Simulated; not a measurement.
# Static dielectric constant and longitudinal phonon frequencies of Mg₂NCl along the c axis

Anyone who measures infrared reflection from a polar crystal, or estimates its capacitance, needs to know how strongly its ions follow an electric field. For Mg₂NCl with the field along the c axis, two transverse vibrations carry this response. Their frequencies and oscillator strengths fix both the static dielectric constant and the longitudinal frequencies. It is tempting to treat each vibration alone, and the working below tests that shortcut. The first attempt contains an error, which is found and corrected further on.

## From the ionic motion to ε(ω)

Let $Q_j$ be the mass-weighted amplitude of mode $j$ and $E$ the macroscopic field along c. For small harmonic displacements without damping,

$$\ddot Q_j=-\omega_j^2Q_j+p_jE,\qquad p_j^2=S_j\,\frac{e^2}{u}.$$

The mode charge $p_j$ sums the Born charges of the atoms, each weighted by its eigenvector component and divided by the root of its mass. In the description of $S_j$ in the table below, the letter e inside the bracket is that eigenvector component; in the unit it is the elementary charge.

For a field oscillating at $\omega$, $\ddot Q_j=-\omega^2Q_j$, so

$$Q_j=\frac{p_jE}{\omega_j^2-\omega^2}.$$

The electrons follow at once, which is a good approximation because the phonon energies lie far below the gap. With $\Omega$ the cell volume, the polarisation is

$$P=\varepsilon_0(\varepsilon_\infty-1)E+\frac1\Omega\sum_jp_jQ_j.$$

Inserting $Q_j$ and using $D=\varepsilon_0E+P=\varepsilon_0\varepsilon E$ gives

$$\varepsilon(\omega)=\varepsilon_\infty+\sum_j\frac{\Omega_j^2}{\omega_j^2-\omega^2},\qquad \Omega_j^2=\frac{S_je^2}{\varepsilon_0\Omega u}.$$

The static constant is the value at $\omega=0$.

## The longitudinal condition

In a longitudinal wave travelling along c, the absence of free charge requires $D=0$ while $E\neq0$. Its frequencies are therefore the zeros of $\varepsilon(\omega)$. Just above a transverse frequency $\varepsilon$ starts from $-\infty$, and it rises to $+\infty$ at the next one, or to $\varepsilon_\infty$ above the last. One zero thus lies above each transverse frequency and below the next.

With $x=\omega^2$, multiplying $\varepsilon=0$ by $(\omega_1^2-x)(\omega_2^2-x)/\varepsilon_\infty$ gives $x^2-\sigma x+\beta=0$, where

$$\sigma=\omega_1^2+\omega_2^2+\frac{\Omega_1^2+\Omega_2^2}{\varepsilon_\infty},$$

$$\beta=\omega_1^2\omega_2^2+\frac{\Omega_1^2\omega_2^2+\Omega_2^2\omega_1^2}{\varepsilon_\infty}=\omega_1^2\omega_2^2\,\frac{\varepsilon(0)}{\varepsilon_\infty}.$$

Since $\beta$ is the product of the roots, the last equality is the generalised Lyddane-Sachs-Teller relation. If only one mode is kept, the zero is at $\omega_L^2=\omega_j^2+\Omega_j^2/\varepsilon_\infty$.

## Data

The inputs are computed, not measured. The starting structure came from the Materials Project, a database of computed crystals, and need not be the stable polymorph.

| quantity | symbol | value | unit | origin |
| --- | --- | --- | --- | --- |
| volume of the primitive cell | $\Omega$ | 55.504 | Å³ | computed [1] |
| electronic dielectric constant along this axis | $\varepsilon_\infty$ | 4.951 | – | computed [1] |
| transverse frequency of polar mode 1 | $\omega_1$ | 179.8 | cm⁻¹ | computed [1] |
| oscillator strength of mode 1, the squared mode charge (Σ Z* e/√M)² | $S_1$ | 0.3544 | e²/u | computed [1] |
| transverse frequency of polar mode 2 | $\omega_2$ | 467.7 | cm⁻¹ | computed [1] |
| oscillator strength of mode 2, the squared mode charge (Σ Z* e/√M)² | $S_2$ | 0.4730 | e²/u | computed [1] |

[1] Computed: unnamed code, DFT PBEsol, scalar-relativistic, plane waves, PAW.

Constants: $e$ = 1.6022×10⁻¹⁹ C; $u$ = 1.6605×10⁻²⁷ kg; $e^2/4\pi\varepsilon_0$ = 14.4 eV Å; $c$ = 2.9979×10⁸ m/s.

The runs behind the computed values (settings):

| task | program | k mesh | cutoff | occupations | volume an atom (Å³) | gap on the mesh (eV) |
| --- | --- | --- | --- | --- | --- | --- |
| phonons by linear response | unnamed code | 9×9×9 | 420 eV | fixed | 13.876 | 2.36 |

## First attempt at the conversion factor

Frequencies are kept as wavenumbers, so that $\Omega_j^2=KS_j/\Omega$ with

$$K=\frac{e^2}{\varepsilon_0\,u\,\text{Å}^3(2\pi c)^2}.$$

The squared charge is entered as 14.400 eV Å and converted to joules. One factor Å remains above and Å³ below, which leaves $10^{-20}$ m² in the denominator:

$$K=\frac{14.400\times1.6022\times10^{-19}}{(1.6605\times10^{-27})\times10^{-20}\times(2\pi\times2.9979\times10^{8}\times100)^2}=3.9160\times10^{6}\ \text{cm}^{-2}\,\text{Å}^3\,u/e^2.$$

In round numbers this makes $\Omega_1^2$ and $\Omega_2^2$ about $2.5\times10^4$ and $3.3\times10^4$ cm⁻². The ionic terms $\Omega_j^2/\omega_j^2$ are then about 0.77 and 0.15, together 0.9.

That is suspicious. The electronic part, $\varepsilon_\infty-1$, is about 4, and in strongly ionic crystals the ions usually contribute at least a comparable amount.

## Finding the fault

$K$ can be checked roughly in plain SI units, with $\varepsilon_0\approx8.9\times10^{-12}$ F/m:

$$\frac{(1.6\times10^{-19})^2}{8.9\times10^{-12}\times1.7\times10^{-27}\times10^{-30}}\approx1.7\times10^{30}\ \text{s}^{-2}.$$

Division by $(2\pi c)^2\approx3.5\times10^{22}$ cm² s⁻² gives about $4.9\times10^7$, between twelve and thirteen times the first value. That ratio is $4\pi$. The constant 14.400 eV Å is $e^2/4\pi\varepsilon_0$, whereas the formula asks for $e^2/\varepsilon_0$. The $4\pi$ was dropped, and a check of dimensions could not reveal it. Corrected,

$$K=\frac{4\pi\times14.400\times1.6022\times10^{-19}}{(1.6605\times10^{-27})\times10^{-20}\times(2\pi\times2.9979\times10^{8}\times100)^2}=4.9210\times10^{7}\ \text{cm}^{-2}\,\text{Å}^3\,u/e^2.$$

## The static constant

$$\Omega_1^2=\frac{4.9210\times10^7\times0.3544}{55.504}=3.142\times10^5\ \text{cm}^{-2}$$

$$\Omega_2^2=\frac{4.9210\times10^7\times0.4730}{55.504}=4.194\times10^5\ \text{cm}^{-2}$$

$$\varepsilon(0)=4.951+\frac{3.142\times10^5}{179.8^2}+\frac{4.194\times10^5}{467.7^2}=4.951+9.719+1.917=16.59$$

Mode 2 has the greater strength, but mode 1 contributes most because its frequency is low.

## The longitudinal frequencies

Mode 2 taken alone gives

$$\omega_{L2}^{\rm alone}=\sqrt{467.7^2+\frac{4.194\times10^5}{4.951}}=550.9\ \text{cm}^{-1}.$$

For mode 1 alone, round numbers suffice: $\sqrt{3.2\times10^4+6.3\times10^4}\approx310$ cm⁻¹.

With both modes in the same field,

$$\sigma=179.8^2+467.7^2+\frac{3.142\times10^5+4.194\times10^5}{4.951}=3.9924\times10^5\ \text{cm}^{-2}$$

$$\beta=179.8^2\times467.7^2\times\frac{16.59}{4.951}=2.3696\times10^{10}\ \text{cm}^{-4}$$

$$\sqrt{\sigma^2-4\beta}=\sqrt{6.461\times10^{10}}=2.542\times10^5\ \text{cm}^{-2}$$

$$\omega_{L1}=\sqrt{\frac{3.9924\times10^5-2.542\times10^5}{2}}=269.3\ \text{cm}^{-1}$$

$$\omega_{L2}=\sqrt{\frac{3.9924\times10^5+2.542\times10^5}{2}}=571.6\ \text{cm}^{-1}$$

Each zero lies where the sign argument requires. The Lyddane-Sachs-Teller product confirms the solution of the quadratic:

$$4.951\times\left(\frac{269.3}{179.8}\times\frac{571.6}{467.7}\right)^2=16.59.$$

| quantity | this estimate | held against | unit | estimate less reference |
| --- | --- | --- | --- | --- |
| strongest mode taken alone, against the diagonalisation of the dynamical matrix with the macroscopic field (longitudinal mode next above it) | 550.9 | 571.6 (a) | cm⁻¹ | −21 (−3.6 %) |
| highest zero of ε(ω), against the diagonalisation of the dynamical matrix with the macroscopic field | 571.6 | 571.6 (a) | cm⁻¹ | 0 (+0.0 %) |
| static dielectric constant, against the relaxed-ion tensor of the same run | 16.59 | 16.58 (a) | – | +0.010 (+0.1 %) |

(a) Full calculation, as in [1].

## Why a mode alone misses

The agreement of the static constant and of the highest zero checks units and bookkeeping only, since the full calculation contains the same physics and the same inputs. The informative line is the isolated mode, which falls 21 cm⁻¹ short. The lower mode fares worse: alone it comes out about 40 cm⁻¹ too high.

The cause can be shown. Setting $D=0$ gives $E=-\sum_jp_jQ_j/(\varepsilon_0\varepsilon_\infty\Omega)$, and the equation of motion becomes

$$\ddot Q_i=-\omega_i^2Q_i-\sum_j\frac{\Omega_i\Omega_j}{\varepsilon_\infty}Q_j,$$

with the signs of the $Q_j$ chosen so that all $p_j$ are positive. The isolated formula keeps only the terms $j=i$. The coupling it drops, $\Omega_1\Omega_2/\varepsilon_\infty\approx7.3\times10^4$ cm⁻², pushes apart two squared frequencies that lie about $2.1\times10^5$ cm⁻² from each other. In second order the upper square rises by $(7.3\times10^4)^2/(2.1\times10^5)\approx2.5\times10^4$ cm⁻², or about 23 cm⁻¹ in frequency, which accounts for the miss. The longitudinal vibrations are therefore mixtures of the two transverse ones, and assigning each to a single partner is a convention.

## Use in an experiment or a design

For light polarised along c, $\varepsilon$ is negative from 179.8 to 269.3 cm⁻¹ and from 467.7 to 571.6 cm⁻¹. These are the reststrahlen bands, where reflection is high; damping rounds their edges. An error of 20 cm⁻¹ is harmless when choosing a spectrometer range. It matters when a band width is used to extract an oscillator strength: the isolated formula makes the upper band 83.2 instead of 103.9 cm⁻¹ wide, so both modes should be fitted together.

For a capacitor with its field along c, the capacitance is proportional to $\varepsilon(0)$. The main doubt is $\omega_1$, which enters as $1/\omega_1^2$. If the functional puts it 5 % too low, a plausible error at this level, $\varepsilon(0)$ is too high by about 1, or 6 %. The clamped cell adds no piezoelectric error, because the space group R-3m has inversion symmetry. A first choice of layer thickness can bear such an error; a capacitance specified to 1 % needs a measured constant.

Wall times in the study that this comes from, which may hold more runs than are used here (PBEsol, Mg2NCl, 4 atoms, k-mesh 9×9×9, cutoff 420 eV), all on 2 threads of Arm Neoverse V2, shared host:

| run | runs | wall time |
| --- | --- | --- |
| cell relaxation | 2 | 4.2 to 14 s each |
| DFPT phonons | 1 | 3.1 min |
